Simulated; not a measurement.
# Preparing Na2MoO4 (Fd-3m) as a host crystal, part 2 of 3

Aim: the runs on the perfect crystal Na2MoO4 (Fd-3m) that a defect calculation needs first.

Plane-wave PAW DFT, PBEsol; single point of the host's primitive cell on a dense mesh (the session's first sound run).

So far: The structure; Primitive cell on a dense mesh; Self-consistent run.

### 4. Defect free supercell relaxed from its symmetric sites

This cell, the one that will hold the defects, is built from the relaxed host. Its coarser k-points can move the atoms a little, so it is relaxed from the symmetric sites, as the reference for the test of stability.

This step: plane-wave PAW DFT, PBEsol; relaxation of the defect-free supercell from its symmetric sites.

pristine.symmetric/input.yaml reads:

```yaml
crystal:
  lattice:
    - [9.0857303837, 0.0, 0.0]
    - [0.0, 9.0857303837, 0.0]
    - [0.0, 0.0, 9.0857303837]
  atoms:
    - { symbol: Na, position: [0.125, 0.125, 0.125] }
    - { symbol: Na, position: [0.125, 0.625, 0.625] }
    - { symbol: Na, position: [0.625, 0.125, 0.625] }
    - { symbol: Na, position: [0.625, 0.625, 0.125] }
    - { symbol: Na, position: [0.125, 0.375, 0.375] }
    - { symbol: Na, position: [0.125, 0.875, 0.875] }
    - { symbol: Na, position: [0.625, 0.375, 0.875] }
    - { symbol: Na, position: [0.625, 0.875, 0.375] }
    - { symbol: Na, position: [0.375, 0.375, 0.125] }
    - { symbol: Na, position: [0.375, 0.875, 0.625] }
    - { symbol: Na, position: [0.875, 0.375, 0.625] }
    - { symbol: Na, position: [0.875, 0.875, 0.125] }
    - { symbol: Na, position: [0.375, 0.125, 0.375] }
    - { symbol: Na, position: [0.375, 0.625, 0.875] }
    - { symbol: Na, position: [0.875, 0.125, 0.875] }
    - { symbol: Na, position: [0.875, 0.625, 0.375] }
    - { symbol: Mo, position: [0.0, 0.0, 0.5] }
    - { symbol: Mo, position: [0.0, 0.5, 0.0] }
    - { symbol: Mo, position: [0.5, 0.0, 0.0] }
    - { symbol: Mo, position: [0.5, 0.5, 0.5] }
    - { symbol: Mo, position: [0.25, 0.25, 0.75] }
    - { symbol: Mo, position: [0.25, 0.75, 0.25] }
    - { symbol: Mo, position: [0.75, 0.25, 0.25] }
    - { symbol: Mo, position: [0.75, 0.75, 0.75] }
    - { symbol: O, position: [0.3627575885, 0.3627575885, 0.8627575885] }
    - { symbol: O, position: [0.3627575885, 0.8627575885, 0.3627575885] }
    - { symbol: O, position: [0.8627575885, 0.3627575885, 0.3627575885] }
    - { symbol: O, position: [0.8627575885, 0.8627575885, 0.8627575885] }
    - { symbol: O, position: [0.3872424115, 0.1127575885, 0.1127575885] }
    - { symbol: O, position: [0.3872424115, 0.6127575885, 0.6127575885] }
    - { symbol: O, position: [0.8872424115, 0.1127575885, 0.6127575885] }
    - { symbol: O, position: [0.8872424115, 0.6127575885, 0.1127575885] }
    - { symbol: O, position: [0.1127575885, 0.1127575885, 0.3872424115] }
    - { symbol: O, position: [0.1127575885, 0.6127575885, 0.8872424115] }
    - { symbol: O, position: [0.6127575885, 0.1127575885, 0.8872424115] }
    - { symbol: O, position: [0.6127575885, 0.6127575885, 0.3872424115] }
    - { symbol: O, position: [0.1127575885, 0.3872424115, 0.1127575885] }
    - { symbol: O, position: [0.1127575885, 0.8872424115, 0.6127575885] }
    - { symbol: O, position: [0.6127575885, 0.3872424115, 0.6127575885] }
    - { symbol: O, position: [0.6127575885, 0.8872424115, 0.1127575885] }
    - { symbol: O, position: [0.1372424115, 0.1372424115, 0.8627575885] }
    - { symbol: O, position: [0.1372424115, 0.6372424115, 0.3627575885] }
    - { symbol: O, position: [0.6372424115, 0.1372424115, 0.3627575885] }
    - { symbol: O, position: [0.6372424115, 0.6372424115, 0.8627575885] }
    - { symbol: O, position: [0.1372424115, 0.3627575885, 0.6372424115] }
    - { symbol: O, position: [0.1372424115, 0.8627575885, 0.1372424115] }
    - { symbol: O, position: [0.6372424115, 0.3627575885, 0.1372424115] }
    - { symbol: O, position: [0.6372424115, 0.8627575885, 0.6372424115] }
    - { symbol: O, position: [0.3872424115, 0.3872424115, 0.3872424115] }
    - { symbol: O, position: [0.3872424115, 0.8872424115, 0.8872424115] }
    - { symbol: O, position: [0.8872424115, 0.3872424115, 0.8872424115] }
    - { symbol: O, position: [0.8872424115, 0.8872424115, 0.3872424115] }
    - { symbol: O, position: [0.3627575885, 0.1372424115, 0.6372424115] }
    - { symbol: O, position: [0.3627575885, 0.6372424115, 0.1372424115] }
    - { symbol: O, position: [0.8627575885, 0.1372424115, 0.1372424115] }
    - { symbol: O, position: [0.8627575885, 0.6372424115, 0.6372424115] }
basis:
  ecutwfc: 420
  xc_grid: 2
hamiltonian:
  xc: pbesol
kpoints:
  mp_grid: { grid: [1, 1, 1] }
scf:
  occupations: { method: fermi_dirac, width: 0.01 }
  max_iter: 80
output:
  forces: true
relax:
  f_tol: 0.01
  max_steps: 60
  escape_saddle: false
checkpoint:
  write: "../pristine.symmetric.run"
  compress: false
  write_wavefunctions: false
  write_every: 100000
```

Started as:

```bash
$ dft run input.yaml --threads 4 --pin off --max-ram 7536MiB --backend cpu --events-out ev --progress --plain --runs-dir out
```

Numbers of over 12 decimals in the logs are rounded to 6 here.

Output:

```text
[... repeated set-up lines and file paths are left out, and long positions are rounded to six places ...]
[...]
Crystal: 56 atoms, lattice volume = 750.032 Å³
Basis set: ecut = 420 eV, 14771 PW (Γ), exchange–correlation on 128×128×128 points (8 copies of the dense FFT grid, shifted against one another)
Bands: 280, of which v1, the nominal top of the filled ones, is band 224 counted from 1 (223 counted from 0)
Symmetry: 192 space group operations
[...]
k-points: 1
[...]
SCF iter   1: F=—  HF=-80775.587565 eV  |F-HF|=—  |Δ(HF+E_count)|=         —  Δρ=1.39e-2  dr2=1.46e0  ethr=1.77e-3  ⟨swp⟩=6.0  Hψ=935  notcnv=0  defer=24
[...]
SCF iter   7: F=-80775.309109 eV  HF=-80775.309108 eV  |F-HF|=4.35e-8  |Δ(HF+E_count)|=   2.11e-6  Δρ=4.03e-6  dr2=1.77e-7  ethr=5.58e-10  ⟨swp⟩=3.0  Hψ=724  notcnv=0
SCF 1 converged in 7 iterations: F = -80775.309109 eV  dr2 = 1.77e-7
[...]
relax step   1: F+E_penalty+E_count = -80775.30910853 eV  Δ(F+E_penalty+E_count) = +0.000e0 eV  max|allowed force component| = 6.760e-3 eV/Å  Δτ_max = 0.0000 Å  (7 SCF iters, dr2 threshold 2.50e-6 eV, accepted)
[...]
iter 1 solved again at ethr=5.61e-10 eV; its pass at ethr=3.10e-3 eV (dr2=2.51e-6 eV) is discarded
[...]
SCF iter   5: F=-80775.309109 eV  HF=-80775.309109 eV  |F-HF|=3.50e-8  |Δ(HF+E_count)|=   3.69e-8  Δρ=1.87e-6  dr2=5.72e-8  ethr=2.23e-11  ⟨swp⟩=2.0  Hψ=823  notcnv=0
SCF 2 converged in 5 iterations: F = -80775.309109 eV  dr2 = 5.72e-8
relax step   2: F+E_penalty+E_count = -80775.30910854 eV  Δ(F+E_penalty+E_count) = -1.230e-8 eV  max|allowed force component| = 6.758e-3 eV/Å  Δτ_max = 0.0000 Å  (5 SCF iters, accepted)
SCF converged after 5 iterations
Free energy (F): -80775.309109 eV
[...]
Internal energy: -80775.309109 eV  (E = F + TS)
E sigma→0 (E₀):  -80775.309109 eV
Fermi energy:    6.406463 eV
[...]
--- Forces (eV/Å), atoms counted from 1 ---
  atom   1  Na    -0.00000000    -0.00000000    -0.00000000
  atom   2  Na     0.00000000     0.00000000    -0.00000000
  atom   3  Na     0.00000000    -0.00000000     0.00000000
  atom   4  Na     0.00000000     0.00000000    -0.00000000
  atom   5  Na    -0.00000000    -0.00000000    -0.00000000
  atom   6  Na    -0.00000000    -0.00000000    -0.00000000
  atom   7  Na    -0.00000000     0.00000000    -0.00000000
  atom   8  Na    -0.00000000     0.00000000    -0.00000000
  atom   9  Na     0.00000000     0.00000000     0.00000000
  atom  10  Na     0.00000000     0.00000000     0.00000000
  atom  11  Na     0.00000000    -0.00000000    -0.00000000
  atom  12  Na     0.00000000    -0.00000000     0.00000000
  atom  13  Na    -0.00000000    -0.00000000     0.00000000
  atom  14  Na    -0.00000000    -0.00000000    -0.00000000
  atom  15  Na    -0.00000000    -0.00000000     0.00000000
  atom  16  Na    -0.00000000    -0.00000000     0.00000000
  atom  17  Mo    -0.00000000     0.00000000     0.00000000
  atom  18  Mo    -0.00000000     0.00000000     0.00000000
  atom  19  Mo    -0.00000000     0.00000000     0.00000000
  atom  20  Mo    -0.00000000     0.00000000     0.00000000
  atom  21  Mo     0.00000000     0.00000000     0.00000000
  atom  22  Mo    -0.00000000     0.00000000     0.00000000
  atom  23  Mo    -0.00000000     0.00000000     0.00000000
  atom  24  Mo    -0.00000000     0.00000000     0.00000000
  atom  25  O     -0.00675790    -0.00675790    -0.00675790
  atom  26  O     -0.00675790    -0.00675790    -0.00675790
  atom  27  O     -0.00675790    -0.00675790    -0.00675790
  atom  28  O     -0.00675790    -0.00675790    -0.00675790
  atom  29  O      0.00675790    -0.00675790    -0.00675790
  atom  30  O      0.00675790    -0.00675790    -0.00675790
  atom  31  O      0.00675790    -0.00675790    -0.00675790
  atom  32  O      0.00675790    -0.00675790    -0.00675790
  atom  33  O     -0.00675790    -0.00675790     0.00675790
  atom  34  O     -0.00675790    -0.00675790     0.00675790
  atom  35  O     -0.00675790    -0.00675790     0.00675790
  atom  36  O     -0.00675790    -0.00675790     0.00675790
  atom  37  O     -0.00675790     0.00675790    -0.00675790
  atom  38  O     -0.00675790     0.00675790    -0.00675790
  atom  39  O     -0.00675790     0.00675790    -0.00675790
  atom  40  O     -0.00675790     0.00675790    -0.00675790
[...]
atom  45  O      0.00675790    -0.00675790     0.00675790
  atom  46  O      0.00675790    -0.00675790     0.00675790
  atom  47  O      0.00675790    -0.00675790     0.00675790
  atom  48  O      0.00675790    -0.00675790     0.00675790
  atom  49  O      0.00675790     0.00675790     0.00675790
  atom  50  O      0.00675790     0.00675790     0.00675790
  atom  51  O      0.00675790     0.00675790     0.00675790
  atom  52  O      0.00675790     0.00675790     0.00675790
  atom  53  O     -0.00675790     0.00675790     0.00675790
  atom  54  O     -0.00675790     0.00675790     0.00675790
  atom  55  O     -0.00675790     0.00675790     0.00675790
  atom  56  O     -0.00675790     0.00675790     0.00675790
  max |Σ_I F_I| component: 4.34e-17 eV/Å
--- Relaxed structure (2 steps of the walk, 2 accepted, 0 SCFs on fresh bases) ---
  F+E_penalty+E_count = -80775.30910854 eV   max|allowed force component| = 6.758e-3 eV/Å
  atoms:
    - { symbol: Na, position: [0.125, 0.125, 0.125] }
    - { symbol: Na, position: [0.125, 0.625, 0.625] }
    - { symbol: Na, position: [0.625, 0.125, 0.625] }
    - { symbol: Na, position: [0.625, 0.625, 0.125] }
    - { symbol: Na, position: [0.125, 0.375, 0.375] }
    - { symbol: Na, position: [0.125, 0.875000, 0.875000] }
    - { symbol: Na, position: [0.625, 0.375, 0.875000] }
    - { symbol: Na, position: [0.625, 0.875000, 0.375] }
    - { symbol: Na, position: [0.375, 0.375, 0.125] }
    - { symbol: Na, position: [0.375, 0.875000, 0.625] }
    - { symbol: Na, position: [0.875000, 0.375, 0.625] }
    - { symbol: Na, position: [0.875000, 0.875000, 0.125] }
    - { symbol: Na, position: [0.375, 0.125, 0.375] }
    - { symbol: Na, position: [0.375, 0.625, 0.875000] }
    - { symbol: Na, position: [0.875000, 0.125, 0.875000] }
    - { symbol: Na, position: [0.875000, 0.625, 0.375] }
    - { symbol: Mo, position: [0.0, 0.0, 0.5] }
    - { symbol: Mo, position: [0.0, 0.5, 0.0] }
    - { symbol: Mo, position: [0.5, 0.0, 0.0] }
    - { symbol: Mo, position: [0.5, 0.5, 0.5] }
    - { symbol: Mo, position: [0.25, 0.25, 0.75] }
    - { symbol: Mo, position: [0.25, 0.75, 0.25] }
    - { symbol: Mo, position: [0.75, 0.25, 0.25] }
    - { symbol: Mo, position: [0.75, 0.75, 0.75] }
    - { symbol: O, position: [0.362758, 0.362758, 0.862758] }
    - { symbol: O, position: [0.362758, 0.862758, 0.362758] }
    - { symbol: O, position: [0.862758, 0.362758, 0.362758] }
    - { symbol: O, position: [0.862758, 0.862758, 0.862758] }
    - { symbol: O, position: [0.3872424115, 0.1127575885, 0.1127575885] }
    - { symbol: O, position: [0.3872424115, 0.612758, 0.612758] }
    - { symbol: O, position: [0.8872424115, 0.1127575885, 0.612758] }
    - { symbol: O, position: [0.8872424115, 0.612758, 0.1127575885] }
    - { symbol: O, position: [0.1127575885, 0.1127575885, 0.3872424115] }
    - { symbol: O, position: [0.1127575885, 0.612758, 0.8872424115] }
    - { symbol: O, position: [0.612758, 0.1127575885, 0.8872424115] }
    - { symbol: O, position: [0.612758, 0.612758, 0.3872424115] }
    - { symbol: O, position: [0.1127575885, 0.3872424115, 0.1127575885] }
    - { symbol: O, position: [0.1127575885, 0.8872424115, 0.612758] }
    - { symbol: O, position: [0.612758, 0.3872424115, 0.612758] }
    - { symbol: O, position: [0.612758, 0.8872424115, 0.1127575885] }
    - { symbol: O, position: [0.137242, 0.137242, 0.862758] }
    - { symbol: O, position: [0.137242, 0.6372424115, 0.362758] }
    - { symbol: O, position: [0.6372424115, 0.137242, 0.362758] }
    - { symbol: O, position: [0.6372424115, 0.6372424115, 0.862758] }
    - { symbol: O, position: [0.137242, 0.362758, 0.6372424115] }
    - { symbol: O, position: [0.137242, 0.862758, 0.137242] }
    - { symbol: O, position: [0.6372424115, 0.362758, 0.137242] }
    - { symbol: O, position: [0.6372424115, 0.862758, 0.6372424115] }
    - { symbol: O, position: [0.3872424115, 0.3872424115, 0.3872424115] }
    - { symbol: O, position: [0.3872424115, 0.8872424115, 0.8872424115] }
    - { symbol: O, position: [0.8872424115, 0.3872424115, 0.8872424115] }
    - { symbol: O, position: [0.8872424115, 0.8872424115, 0.3872424115] }
    - { symbol: O, position: [0.362758, 0.137242, 0.6372424115] }
    - { symbol: O, position: [0.362758, 0.6372424115, 0.137242] }
    - { symbol: O, position: [0.862758, 0.137242, 0.137242] }
    - { symbol: O, position: [0.862758, 0.6372424115, 0.6372424115] }
```

Wall time 5.8 s (4 threads of Arm Neoverse V2, shared host); peak memory 0.94 GiB; 21 s of CPU time.

Hardly anything moved in the relaxation; the energy changed by under 0.2 meV an atom.

(Part 2 of 3 ends here.)

[Logs are printed without paths, hosts, clocks, repeated set-up lines and the standing remarks that a program may print on its own settings, such as how far it seeks lower states.]

[Hosts, paths, dates, database ids (printed as entryN), source tags and the programs' standing remarks are cut or masked in the printed files.]

[Runs of the host that timed out are not shown.]

[For some hosts the program warned that the k-mesh of the response run may be too coarse for force constants and the static dielectric constant; such warnings are not always shown.]
